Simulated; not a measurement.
# Lattice dynamics of CdO (Monteponite, Fm-3m)

How does CdO (Monteponite, Fm-3m) vibrate, and is this structure a minimum?

Main program and level: unnamed code; DFT PBEsol, scalar-relativistic, plane waves, PAW.

**What experiment says.**

For CdO, rocksalt (literature value from the 1960s), “Correlations of charge neutrality level with electronic structure and p-d hybridization” (2017, pmc:5244377) quotes earlier work: infrared mode (zone-centre TO) 262 cm⁻¹ [Literature value from 1960s infrared work, described only as suggested; sample details …].

This is a report of a sequence of runs, with most program output left out.

## (1) The structure

Symmetry: Fm-3m, No. 225, cubic system. Conventional cell: a = 4.699 Å, b = 4.699 Å, c = 4.699 Å, α = 90.00°, β = 90.00°, γ = 90.00°. Nearest to Cd lie 6 O at 2.35 Å. Nearest to O lie 6 Cd at 2.35 Å. Farther neighbours and most contacts between anions are not listed.

Coordinates:

```cif
data_structure
_symmetry_space_group_name_H-M 'Fm-3m'
_symmetry_Int_Tables_number 225
_cell_length_a 4.6990
_cell_length_b 4.6990
_cell_length_c 4.6990
_cell_angle_alpha 90.000
_cell_angle_beta 90.000
_cell_angle_gamma 90.000
_cell_volume 103.76
loop_
_atom_site_label
_atom_site_type_symbol
_atom_site_symmetry_multiplicity
_atom_site_Wyckoff_symbol
_atom_site_fract_x
_atom_site_fract_y
_atom_site_fract_z
_atom_site_occupancy
Cd1 Cd 4 a 0.00000 0.00000 0.00000 1
O1 O 4 b 0.50000 0.00000 0.00000 1
```

## (2) Relaxation

The cell and atoms are relaxed, since residual forces and stress would shift the frequencies.

The input, input.yaml:

```yaml
crystal:
  lattice:
    - [0.0, 2.3495, 2.3495]
    - [2.3495, 0.0, 2.3495]
    - [2.3495, 2.3495, 0.0]
  atoms:
    - { symbol: Cd, position: [0.0, 0.0, 0.0] }
    - { symbol: O, position: [0.5, 0.5, 0.5] }
kpoints:
  mp_grid: { grid: [18, 18, 18] }
hamiltonian:
  xc: pbesol
scf:
  occupations: { method: gaussian, width: 0.1 }
output:
  forces: true
  stress: true
  eigenvalues: true
relax:
  adjacent_minimum: "off"
  f_tol: 0.005
  max_steps: 80
  cell: { stress_tol: 0.05 }
```

Command:

```console
$ dft run input.yaml --threads 4 --pin off --max-ram 7168MiB --backend cpu --events-out ev --progress --plain --runs-dir out
```

The job ended after 4.8 s (4 threads of Arm Neoverse V1, shared host; peak memory 0.39 GiB).

The steps of the relaxation:

| step | energy less that of the first step (eV) | largest force component (eV/Å) | pressure (GPa) | volume (Å³) |
| --- | --- | --- | --- | --- |
| 1 | 0.0000 | 0.0000 | -0.79 | 25.94 |
| 2 | -0.0009 | 0.0000 | 0.18 | 25.77 |
| 3 | -0.0008 | 0.0000 | 0.00 | 25.80 |
| 4* | -0.0003 | 0.0000 | -0.03 | 25.80 |

Relaxation steps marked * repeat the geometry before them on a plane-wave basis chosen anew for their cell, so energy and pressure can jump there.

The run keeps the 48 symmetry operations that it works with, so distortions that break them were not tested.

| conventional cell, symmetrised | before | after | change |
| --- | --- | --- | --- |
| a (Å) | 4.699 | 4.691 | -0.2 % |
| b (Å) | 4.699 | 4.691 | -0.2 % |
| c (Å) | 4.699 | 4.691 | -0.2 % |
| volume (Å³/atom) | 12.97 | 12.90 | -0.5 % |

The relaxed structure:

```xyz
2
Lattice="0.0000 2.3454 2.3454 2.3454 0.0000 2.3454 2.3454 2.3454 0.0000" Properties=species:S:1:pos:R:3 pbc="T T T"
Cd    0.0000    0.0000    0.0000
O     2.3454    2.3454    2.3454
```

This step gave:

| Property | Result |
| --- | --- |
| pressure | -0.02820 GPa |
| volume per atom | 12.90 Å³ |
| gap on the k-mesh | 0 eV |

In this step the volume went from 12.97 to 12.90 Å³/atom.

## (3) Tight relaxation

Phonons need a cell at rest on their own settings, so the relaxation is repeated with tight tolerances on forces and stress on the k mesh and occupations of the first response run.

input.yaml, the sections that differ from step 2:

```yaml
crystal:
  lattice:
    - [0.0, 2.3453603848, 2.3453603848]
    - [2.3453603848, 0.0, 2.3453603848]
    - [2.3453603848, 2.3453603848, 0.0]
  atoms:
    - { symbol: Cd, position: [0.0, 0.0, 0.0] }
    - { symbol: O, position: [0.5, 0.5, 0.5] }
scf:
  occupations: { method: methfessel_paxton, width: 0.2 }
relax:
  adjacent_minimum: "off"
  f_tol: 0.001
  max_steps: 60
  cell: { stress_tol: 0.01 }
# kpoints, hamiltonian, output: as in step 2
```

Run time: 4.7 s. Hardware: 4 threads; peak memory 0.39 GiB.

Little changed from the start: no atom moved by 0.005 Å and no cell edge by 0.1 %.

Numbers from this step:

```
pressure : -0.001797 GPa
```

The forces vanish by symmetry and the pressure is -0.002 GPa, within the tolerances set. The cell now holds 12.90 Å³/atom.

## (4) Linear response at the zone centre

The zone centre is the only wavevector solved here; it holds the modes that light can see, as far as symmetry allows. No field response is asked, since the mesh shows no gap.

input.yaml, the sections that differ from step 3:

```yaml
crystal:
  lattice:
    - [0.0, 2.3450911328, 2.3450911328]
    - [2.3450911328, 0.0, 2.3450911328]
    - [2.3450911328, 2.3450911328, 0.0]
  atoms:
    - { symbol: Cd, position: [0.0, 0.0, 0.0] }
    - { symbol: O, position: [0.5, 0.5, 0.5] }
output:
  eigenvalues: true
phonons:
  method: dfpt
# kpoints, hamiltonian, scf: as in step 3
# relax: removed
```

Elapsed: 16 s, on 4 threads; peak memory 0.8 GiB.

This step gave:

* sum-rule residual before enforcement: 3.02e-5 eV/Å²
* point group: m-3m
* highest optical mode at the zone centre (no LO-TO term): 253.2 cm⁻¹
* lowest optical zone-centre mode: 253.2 cm⁻¹

Patterns of degenerate modes are one choice out of their space. The modes at Γ (shares of kinetic energy by element, %):

| mode | frequency (cm⁻¹) | symmetry | Cd % | O % |
| --- | --- | --- | --- | --- |
| 1 | 0.0 | acoustic | 88 | 12 |
| 2 | 0.0 | acoustic | 88 | 12 |
| 3 | 0.0 | acoustic | 88 | 12 |
| 4 | 253.2 | T1u | 12 | 88 |
| 5 | 253.2 | T1u | 12 | 88 |
| 6 | 253.2 | T1u | 12 | 88 |

Displacements in mode 5 (253.2 cm⁻¹), the largest set to 1:
```
Cd1  0.00  0.02 -0.14
O2   0.00 -0.12  1.00
```

Before it was imposed, the acoustic sum rule was missed by 3.0e-5 eV/Å². Small misses are needed for a sound result but don't prove that mesh and cutoff are converged. The lowest optical mode is real, 253 cm⁻¹.

## (5) Outcome

```yaml
space_group_after_relaxation_within_0p01_a: Fm-3m
volume_per_atom: 12.9 Å³
electronic_character: no gap on this mesh
highest_optical_mode_at_the_zone_centre_no_lo_to_term: 253 cm⁻¹
lowest_optical_zone_centre_mode: 253 cm⁻¹
imaginary_modes_at_gamma_the_only_wavevector_solved: none
```

The structure is stable against zone-centre distortions, since no mode there is imaginary; other wavevectors were not solved, so zone-boundary instabilities are untested. The optical modes at Γ form one degenerate level at 253 cm⁻¹. No dispersion was computed. The highest mode in this list at Γ, 253.2 cm⁻¹, is mostly motion of O (88 % of the kinetic energy). With no gap, or one that is small against the smearing, the frequencies hang on the k mesh and the smearing, most of all near Kohn anomalies. A semilocal functional can close a gap that the real compound would have, so the metallic treatment may be an artefact of the level. These are harmonic frequencies at zero temperature: anharmonic shifts, linewidths and thermal expansion are left out.

Comparison with the measured values:

| quantity | measured | PBEsol, PAW |
| --- | --- | --- |
| infrared mode, zone-centre TO (cm⁻¹) | 262 | 253 (-3.4 %) |

Measured values from pmc:5244377 (2017).

Verdict: The infrared mode is off by -3.4 %: fair agreement. The grades are ours: good and fair within 3 and 7 % for the infrared mode. Zero-point motion and thermal expansion are not in the computed infrared mode.

[Logs are printed without paths, hosts, clocks, repeated set-up lines and the standing remarks that a program may print on its own settings, such as how far it seeks lower states.]

[Hosts, paths, dates, database ids (printed as entryN), source tags and the programs' standing remarks are cut or masked in the printed files.]
